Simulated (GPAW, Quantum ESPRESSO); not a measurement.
# Core-hole calculation of the O K edge in IrO2 (P4_2/mnm), part 4 of 5

Do two independent programs agree on the O K edge of IrO2 (P4_2/mnm)? The same cell and functional are run with XSpectra and with GPAW.

Quantum ESPRESSO 7.5 and GPAW 26.7.0; core-hole supercells, plane-wave PAW PBE.

So far. Step 8 (Spectrum with XCH, O atom 3 (Quantum ESPRESSO)): The total-energy difference is 538.54 eV. One term is added: -8.91 eV, since the hole is spin-paired here and a spin-polarised one costs that much less in the free atom (computed apart). The photon energy is then 529.63 eV. The functional leaves an error of a few eV in such absolute values.

## Step 11: Spectrum without a core hole, O atom 3 (GPAW)

Level of this step: X-ray absorption from dipole matrix elements to empty bands, plane-wave PAW PBE (GPAW).

This cheap baseline ignores the attraction of the hole: it shows the absorber's empty states as they are in the ground state. The data set with a hole of occupation 0 only carries the core orbital.

Contents of xas.py:

```python
import numpy as np
from ase import Atoms
from ase.parallel import parprint, paropen
from gpaw import GPAW, PW, FermiDirac, Mixer, MixerDif, setup_paths
from gpaw.test import gen
setup_paths.insert(0, '.')
gen('O', name='nch1s', xcname='PBE', corehole=(1, 0, 0), write_xml=True)
from gpaw.mpi import world
world.barrier()

atoms = Atoms('Ir2O4',
    cell=[[4.5051, 0, 0],
     [0, 4.5051, 0],
     [0, 0, 3.1586]],
    scaled_positions=[[0.5, 0.5, 0.5],
     [0, 0, 0],
     [0.8077, 0.1923, 0.5],
     [0.6923, 0.6923, 0],
     [0.1923, 0.8077, 0.5],
     [0.3077, 0.3077, 0]],
    pbc=True)
atoms.calc = calc = GPAW(legacy_gpaw=True, mode=PW(500, force_complex_dtype=True), xc='PBE', setups={2: 'nch1s'},
    kpts={'size': (8, 8, 11), 'gamma': True}, occupations=FermiDirac(0.1),
    charge=0, mixer=Mixer(0.1, 5, 50), maxiter=150,
    convergence={'density': 0.0001, 'eigenstates': 1e-6}, txt='scf.txt')
energy = atoms.get_potential_energy() + calc.get_reference_energy()
ef = calc.get_fermi_level()
out = dict(energy=energy, fermi=ef, forces=atoms.get_forces().tolist())
parprint(f'all-electron energy {energy:.4f} eV, Fermi level {ef:.4f} eV')
ev = np.array([[calc.get_eigenvalues(k, s) for k in range(len(calc.get_ibz_k_points()))] for s in range(calc.get_number_of_spins())])
out['homo'], out['lumo'], out['counts'] = ev[ev < ef].max(), ev[ev > ef].min(), sorted(set((ev < ef).sum((0, 2)).tolist()))
out['filled'] = (ev[:, 0] < ef).sum(1).tolist()

from ase.units import Ha
from gpaw.xas import dipole_matrix_elements
nb = int(calc.get_number_of_electrons() / 2) + 51
top, nb = nb, nb + 8 + nb // 12
nscf = calc.fixed_density(kpts={'size': (6, 6, 9), 'gamma': True}, nbands=nb,
    convergence={'bands': top, 'eigenstates': 5e-3}, maxiter=60, txt='nscf.txt')
cell = atoms.cell.array
ops = [cell.T @ U.T @ np.linalg.inv(cell.T) for U in nscf.wfs.kd.symmetry.op_scc]
E = np.arange(-25, 34, 0.1)
fwhm = np.interp(E, [4, 25], [0.9, 3.5])
Y, X, zero, highest = 0, 0, 1e9, 1e9
for spin in range(nscf.get_number_of_spins()):
    wfs = nscf.wfs
    mine = wfs.bd.get_slice()  # this rank's bands
    A = dipole_matrix_elements(wfs.setups[2])
    eps = np.zeros((wfs.kd.nibzkpts, nb))
    d = np.zeros((3, A.shape[1], wfs.kd.nibzkpts, nb), complex)
    for kpt in wfs.kpt_u:
        if kpt.s == spin and 2 in kpt.P_ani:
            eps[kpt.k, mine] = kpt.eps_n * Ha
            d[:, :, kpt.k, mine] = (kpt.weight * wfs.nspins / 2) ** 0.5 * np.inner(A, kpt.P_ani[2])
    world.sum(eps)
    world.sum(d)
    T = np.einsum('amkn,bmkn->abkn', d, d.conj()).real
    T = sum(np.einsum('ai,ijkn,bj->abkn', R, T, R) for R in ops) / len(ops)
    empty = eps > ef
    zero, highest = min(zero, eps[empty].min()), min(highest, eps[:, top - 1].min())
    lines = [(eps, T, empty)] if spin == 0 else lines + [(eps, T, empty)]
for eps, T, empty in lines:
    f = np.einsum('aakn->akn', T).reshape(3, -1)
    x = eps.ravel() - zero
    w = np.interp(x, E, fwhm) / 2.35482
    g = np.exp(-0.5 * ((E[:, None] - x) / w) ** 2) / (w * (2 * np.pi) ** 0.5)
    Y = Y + (f * empty.ravel()) @ g.T
    X = X + (f * ~empty.ravel()) @ g.T
out.update(E=E.round(2).tolist(), xas=Y.tolist(), xes=X.tolist(), zero=zero, valid=highest - zero, nk=len(eps), nb=nb)
for i in range(0, len(E), 10):
    parprint(f'{E[i]:7.2f}', *(f'{v:10.3e}' for v in Y[:, i]))
import json
with paropen('out.json', 'w') as f:
    json.dump(out, f)
```

On the command line:

```
$ OMP_NUM_THREADS=1 mpirun -n 4 gpaw python xas.py
```

Numbers of over 12 decimals in the logs are rounded to 6 here.

The program printed:

```text
Input parameters:
  convergence: {density: 0.0001,
                eigenstates: 1e-06}
  kpts: {gamma: True,
         size: (8, 8, 11)}
  maxiter: 150
  mixer: {backend: pulay,
          beta: 0.1,
          method: separate,
          nmaxold: 5,
          weight: 50}
  mode: {ecut: 500.0,
         force_complex_dtype: True,
         name: pw}
  occupations: {fixmagmom: False,
                name: fermi-dirac,
[...]
*p    :     0.668182
*d    :     0.000000
--------------------------------

Diagonalizing with gridspacing h=0.050

state   all-electron     PAW
-------------------------------
2s:      -0.880545    -0.881653
2p:      -0.331818    -0.335594
*d:                    0.049820
*f:                    0.077145
-------------------------------
all-electron energy -977175.8602 eV, Fermi level 8.8803 eV
[...]
32.00  4.452e-05  4.452e-05  8.389e-05
  33.00  5.043e-05  5.043e-05  9.044e-05
[key lines of the parts left out:]
Converged after 13 iterations.
Dipole moment: (-0.000080, 0.000080, -0.000000) |e|*Ang
Free energy:    -42.799928
Fermi level: 8.88026
```

The O K spectrum, O atom 3, no core hole (energy from the lowest empty level; intensity scaled to a mean of 1 over the first 20 eV; polarised curves are means over the symmetry-equivalent atoms):

```csv
E (eV),isotropic,ε ⊥ c,ε ∥ c
-2.0,0.00,0.00,0.00
-1.0,0.01,0.02,0.00
0.0,1.21,1.79,0.06
1.0,0.59,0.75,0.28
2.0,0.96,0.68,1.53
3.0,1.80,1.08,3.25
4.0,2.50,1.96,3.59
5.0,0.67,0.82,0.37
6.0,0.22,0.24,0.17
7.0,0.39,0.39,0.38
8.0,0.81,0.81,0.82
9.0,1.27,1.16,1.50
10.0,1.49,1.19,2.10
11.0,1.49,1.09,2.29
12.0,1.21,1.05,1.54
13.0,1.21,1.38,0.87
14.0,1.22,1.54,0.58
15.0,0.99,1.26,0.45
16.0,0.71,0.85,0.44
17.0,0.53,0.55,0.51
18.0,0.44,0.36,0.58
19.0,0.39,0.31,0.56
20.0,0.41,0.40,0.44
21.0,0.48,0.55,0.35
22.0,0.55,0.67,0.32
23.0,0.56,0.67,0.35
24.0,0.54,0.60,0.41
25.0,0.54,0.57,0.49
26.0,0.57,0.59,0.54
27.0,0.59,0.60,0.57
28.0,0.56,0.54,0.60
29.0,0.54,0.49,0.65
30.0,0.55,0.47,0.73
31.0,0.60,0.48,0.83
32.0,0.66,0.51,0.96
```

Main maxima below 24 eV (height): 0.3 eV (1.52), 3.7 eV (2.65), 10.5 eV (1.54) and 13.5 eV (1.25). 

The same matrix elements for filled bands give the O K emission of O atom 3 (ground-state approximation; energy from the lowest empty level, largest value 1):

```csv
E (eV),emission
-24.00,0.00
-23.25,0.00
-22.50,0.00
-21.75,0.00
-21.00,0.00
-20.25,0.00
-19.50,0.00
-18.75,0.00
-18.00,0.00
-17.25,0.00
-16.50,0.00
-15.75,0.00
-15.00,0.00
-14.25,0.00
-13.50,0.00
-12.75,0.00
-12.00,0.00
-11.25,0.00
-10.50,0.01
-9.75,0.10
-9.00,0.33
-8.25,0.81
-7.50,0.64
-6.75,0.53
-6.00,0.78
-5.25,1.00
-4.50,0.87
-3.75,0.73
-3.00,0.40
-2.25,0.28
-1.50,0.41
-0.75,0.32
0.00,0.18
0.75,0.01
1.50,0.00
2.25,0.00
3.00,0.00
```

Emission maxima: -8.0 eV (0.89), -5.2 eV (1.00) and -1.6 eV (0.41).

## Step 12: Supercell without a hole, the energy reference (GPAW)

Total energies of two programs can't be mixed, so the cell and mesh of GPAW's hole run get a reference energy of their own.

Contents of scf.py:

```python
import numpy as np
from ase import Atoms
from ase.parallel import parprint, paropen
from gpaw import GPAW, PW, FermiDirac, Mixer, MixerDif, setup_paths
from gpaw.test import gen
setup_paths.insert(0, '.')
gen('O', name='nch1s', xcname='PBE', corehole=(1, 0, 0), write_xml=True)
from gpaw.mpi import world
world.barrier()

atoms = Atoms('Ir8O16',
    cell=[[-4.5051, 4.5051, 0],
     [-4.5051, -4.5051, 0],
     [4.5051, 0, 6.3172]],
    scaled_positions=[[0.125, 0.625, 0.25],
     [0.625, 0.125, 0.25],
     [0.375, 0.875, 0.75],
     [0.875, 0.375, 0.75],
     [0, 0, 0],
     [0.5, 0.5, 0],
     [0.25, 0.25, 0.5],
     [0.75, 0.75, 0.5],
     [0.8173, 0.625, 0.25],
     [0.3173, 0.125, 0.25],
     [0.0673, 0.875, 0.75],
     [0.5673, 0.375, 0.75],
     [0, 0.3077, 0],
     [0.5, 0.8077, 0],
     [0.25, 0.5577, 0.5],
     [0.75, 0.0577, 0.5],
     [0.4327, 0.625, 0.25],
     [0.9327, 0.125, 0.25],
     [0.6827, 0.875, 0.75],
     [0.1827, 0.375, 0.75],
     [0, 0.6923, 0],
     [0.5, 0.1923, 0],
     [0.25, 0.9423, 0.5],
     [0.75, 0.4423, 0.5]],
    pbc=True)
atoms.calc = calc = GPAW(legacy_gpaw=True, mode=PW(500, force_complex_dtype=True), xc='PBE', setups={8: 'nch1s'},
    kpts={'size': (4, 4, 4), 'gamma': True}, occupations=FermiDirac(0.1),
    charge=0, mixer=Mixer(0.1, 5, 50), maxiter=150,
    convergence={'density': 0.0001, 'eigenstates': 1e-6}, txt='scf.txt')
energy = atoms.get_potential_energy() + calc.get_reference_energy()
ef = calc.get_fermi_level()
out = dict(energy=energy, fermi=ef, forces=atoms.get_forces().tolist())
parprint(f'all-electron energy {energy:.4f} eV, Fermi level {ef:.4f} eV')
ev = np.array([[calc.get_eigenvalues(k, s) for k in range(len(calc.get_ibz_k_points()))] for s in range(calc.get_number_of_spins())])
out['homo'], out['lumo'], out['counts'] = ev[ev < ef].max(), ev[ev > ef].min(), sorted(set((ev < ef).sum((0, 2)).tolist()))
out['filled'] = (ev[:, 0] < ef).sum(1).tolist()
import json
with paropen('out.json', 'w') as f:
    json.dump(out, f)
```

On the command line:

```
$ OMP_NUM_THREADS=1 mpirun -n 4 gpaw python scf.py
```

The program printed:

```text
Input parameters:
  convergence: {density: 0.0001,
                eigenstates: 1e-06}
  kpts: {gamma: True,
         size: (4, 4, 4)}
  maxiter: 150
  mixer: {backend: pulay,
          beta: 0.1,
          method: separate,
          nmaxold: 5,
          weight: 50}
  mode: {ecut: 500.0,
         force_complex_dtype: True,
         name: pw}
  occupations: {fixmagmom: False,
                name: fermi-dirac,
[...]
<dir> UserWarning: Initial realspace grid (35,35,42) inconsistent with symmetries.
  warnings.warn(
<dir> UserWarning: Initial realspace grid (35,35,42) inconsistent with symmetries.
  warnings.warn(
<dir> UserWarning: Using symmetrized grid: (35,42,42).

  warnings.warn('Using symmetrized grid: ({},{},{}).\n'.format(*N_c))
<dir> UserWarning: Using symmetrized grid: (35,42,42).

  warnings.warn('Using symmetrized grid: ({},{},{}).\n'.format(*N_c))
all-electron energy -3908703.4249 eV, Fermi level 8.8900 eV
[key lines of the parts left out:]
Converged after 12 iterations.
Dipole moment: (0.000000, -0.000000, -0.000000) |e|*Ang
Free energy:   -171.194968
Fermi level: 8.89003
```

Reference energy: -3908703.425 eV with the cores included.

[end of part 4 of 5]

[Banner, clock and machine lines of the logs are left out without a mark of their own.]

[Logs are printed without paths, hosts, clocks, repeated set-up lines and the standing remarks that a program may print on its own settings, such as how far it seeks lower states.]

[Hosts, paths, dates, database ids (printed as entryN), source tags and the programs' standing remarks are cut or masked in the printed files.]

[Lists of maxima count a maximum above −3 eV only where it reaches 4 % of the highest in the window and stands out from its surroundings by 2 % of it (1.5 % where it reaches 55 %); shoulders and weaker maxima are passed over, and of the rest the first, up to two pre-edge ones and the few strongest are named.]
